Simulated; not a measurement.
# HCl (Imm2): relaxing the cell for a phonon run, part 2 of 2

Wanted: the relaxed cell of HCl (Imm2).

DFT PBEsol, scalar-relativistic, plane waves, PAW.

So far. Step 2 (A coarse first look): The coarse mesh shows a gap of 5.12 eV and a pressure of 0.4 GPa.

**3. Bringing the structure to rest (continued)**

Valence density in the ab plane of the cell as run, not the conventional one, at fractional z = 0.000, with atoms of H and Cl within 0.2 Å of it. It is the smooth field of the valence electrons, not physical close to the nuclei.

Ten even steps from '0' (0.0 e/Å³) to '9' (1.7 e/Å³), each cell a mean:
```
49620000025971
99520000025997
86310000147999
42100000159755
11000000135422
00000000011100
00000000000000
00000000000000
00000000000000
00000000000000
21000000000122
64200000001356
87410000012699
58620000014894
```
Columns run along a (3.8 Å), rows up along b (3.8 Å). Atoms in or near the plane, at fractional coordinates: H at (0.71, 0.71), Cl at (0.96, 0.96).

In this step the volume went from 26.53 to 20.35 Å³/atom.

**4. Bringing the structure to rest**

The relaxation is repeated from its end on the same settings, as a check that it has come to rest.

input.yaml

```yaml
crystal:
  lattice:
    - [-1.9644071887, 1.9706164081, 2.6281574413]
    - [1.9644071887, -1.9706164081, 2.6281574413]
    - [1.9644071887, 1.9706164081, -2.6281574413]
  atoms:
    - { symbol: H, position: [0.7104032021, 0.7104032021, 0.0] }
    - { symbol: Cl, position: [0.9575967979, 0.9575967979, 0.0] }
kpoints:
  mp_grid: { grid: [8, 8, 8] }
hamiltonian:
  xc: pbesol
scf:
  occupations: { method: gaussian, width: 0.02 }
output:
  forces: true
  stress: true
  eigenvalues: true
relax:
  adjacent_minimum: "off"
  f_tol: 0.005
  max_steps: 80
  cell: { stress_tol: 0.05 }
```

The run is started by

```bash
$ dft run input.yaml --threads 4 --pin off --max-ram 7168MiB --backend cpu --events-out ev --progress --plain --runs-dir out
```

Numbers of over 12 decimals in the logs are rounded to 6 here.

Output:

```text
[...]
Crystal: 2 atoms, lattice volume = 40.695 Å³
Basis set: ecut = 420 eV, 821 PW (Γ), exchange–correlation on 54×54×54 points (8 copies of the dense FFT grid, shifted against one another)
Bands: 8, of which v1, the nominal top of the filled ones, is band 4 counted from 1 (3 counted from 0)
Symmetry: 4 space group operations
[...]
k-points: 95 of 512 (time reversal used)
[...]
--- Relaxed structure (1 steps of the walk, 1 accepted, 1 SCFs on fresh bases) ---
[...]
cell:  # Å, volume = 40.6954 Å³
    - [-1.9644071887, 1.9706164081, 2.6281574413]
    - [1.9644071887, -1.9706164081, 2.6281574413]
    - [1.9644071887, 1.9706164081, -2.6281574413]
  atoms:
    - { symbol: H, position: [0.7104032021, 0.7104032021, 0.0] }
    - { symbol: Cl, position: [0.9575967979, 0.9575967979, 0.0] }
[key lines of the parts left out:]
SCF converged after 4 iterations
Free energy (F): -1077.364685 eV
Fermi energy:    0.893008 eV
P = ⅓ Tr σ = -0.0068 GPa (-0.068 kbar)
```

Run time: 1.7 s. Hardware: 4 threads of Arm Neoverse V2, shared host; peak memory 0.33 GiB; 6.2 s of CPU time.

Little changed from the start: no atom moved by 0.005 Å and no cell edge by 0.1 %.

Numbers from this step:

- pressure: -0.006753 GPa

In this step the volume went from 20.35 to 20.35 Å³/atom.

**5. Tight relaxation**

Phonons need a cell at rest on their own settings, so the relaxation is repeated with tight tolerances on forces and stress, using the mesh and the filling of the phonon run that follows.

input.yaml, the sections that differ from step 4:

```yaml
scf:
  occupations: { method: fixed }
relax:
  adjacent_minimum: "off"
  f_tol: 0.001
  max_steps: 60
  cell: { stress_tol: 0.01 }
# crystal, kpoints, hamiltonian, output: as in step 4
```

Output:

```text
[...]
Crystal: 2 atoms, lattice volume = 40.695 Å³
Basis set: ecut = 420 eV, 821 PW (Γ), exchange–correlation on 54×54×54 points (8 copies of the dense FFT grid, shifted against one another)
Bands: 8, of which v1, the nominal top of the filled ones, is band 4 counted from 1 (3 counted from 0)
Symmetry: 4 space group operations
[...]
k-points: 95 of 512 (time reversal used)
[...]
P = ⅓ Tr σ = -0.0028 GPa (-0.028 kbar)
--- Band table (eV; the first three rows and the last of 95) ---
[...]
--- Relaxed structure (6 steps of the walk, 6 accepted, 1 SCFs on fresh bases) ---
[...]
cell:  # Å, volume = 40.6193 Å³
    - [-1.957571, 1.957553, 2.649976]
    - [1.957571, -1.957553, 2.649976]
    - [1.957571, 1.957553, -2.649976]
  atoms:
    - { symbol: H, position: [0.711415, 0.711415, 0.0] }
    - { symbol: Cl, position: [0.956585, 0.956585, 0.0] }
[key lines of the parts left out:]
SCF converged after 6 iterations
Free energy (F): -1077.364771 eV
Fermi energy:    -1.627223 eV
```

It took 5.6 s on 4 threads; peak memory 0.34 GiB.

Relaxation path:

```
step  energy less that of the first step (eV)  largest force component (eV/Å)  pressure (GPa)  volume (Å³)
   1                                   0.0000                          0.0031           -0.01        40.70
   2                                   0.0000                          0.0007            0.00        40.69
   3                                  -0.0001                          0.0072            0.01        40.65
   4                                  -0.0001                          0.0030            0.00        40.64
   5                                  -0.0001                          0.0004            0.00        40.63
   6                                  -0.0001                          0.0007            0.00        40.62
  7*                                  -0.0001                          0.0005            0.00        40.62
```

Relaxation steps marked * repeat the geometry before them on a plane-wave basis chosen anew for their cell, so energy and pressure can jump there.

Forces are held to the 4 operations that the run works with; a distortion that breaks them can't arise in this run.

```csv
cell as run,before,after,change
a (Å),3.827,3.832,+0.1 %
b (Å),3.827,3.832,+0.1 %
c (Å),3.827,3.832,+0.1 %
α (°),118.24,118.56,+0.3 %
β (°),118.02,118.57,+0.5 %
γ (°),93.27,92.50,-0.8 %
volume (Å³/atom),20.35,20.31,-0.2 %
```

Final coordinates:

```xyz
2
Lattice="-1.9576 1.9576 2.6500 1.9576 -1.9576 2.6500 1.9576 1.9576 -2.6500" Properties=species:S:1:pos:R:3 pbc="T T T"
H     0.0000    0.0000    3.7705
Cl    0.0000    0.0000    5.0699
```

This step gave:

```yaml
pressure: -0.002840 GPa
volume_per_atom: 20.31 Å³
```

The largest force component left is 0.46 meV/Å and the pressure is -0.003 GPa, within the tolerances set. The cell now holds 20.31 Å³/atom. Within 0.01 Å the structure now has space group I4mm, not the Imm2 of the start.

**6. Outcome**

| Item | Value |
| --- | --- |
| space group after relaxation (within 0.01 Å) | I4mm |
| lattice constant a | 3.915 Å |
| lattice constant b | 3.915 Å |
| lattice constant c | 5.300 Å |
| volume per atom | 20.3 Å³ |
| gap on the k-mesh | 5.06 eV |

**Reading.** The largest force component left is 0.46 meV/Å and the pressure is -0.003 GPa, within the tolerances set. The cell now holds 20.31 Å³/atom. Within 0.01 Å the structure now has space group I4mm, not the Imm2 of the start. The relaxation keeps the symmetry of its start, so it says nothing on stability against lower symmetry. Molecules or layers are held here by dispersion, which a functional without a dispersion term lacks, so the volume and the soft modes are poorly fixed (LDA binds such crystals far too tightly, GGAs too loosely). The relaxed cell left the space group of the starting entry, even within 0.1 Å, so it may not be the phase that the entry, or a measurement on it, describes.

[Logs are printed without paths, hosts, clocks, repeated set-up lines and the standing remarks that a program may print on its own settings, such as how far it seeks lower states.]

[Hosts, paths, dates, database ids (printed as entryN), source tags and the programs' standing remarks are cut or masked in the printed files.]
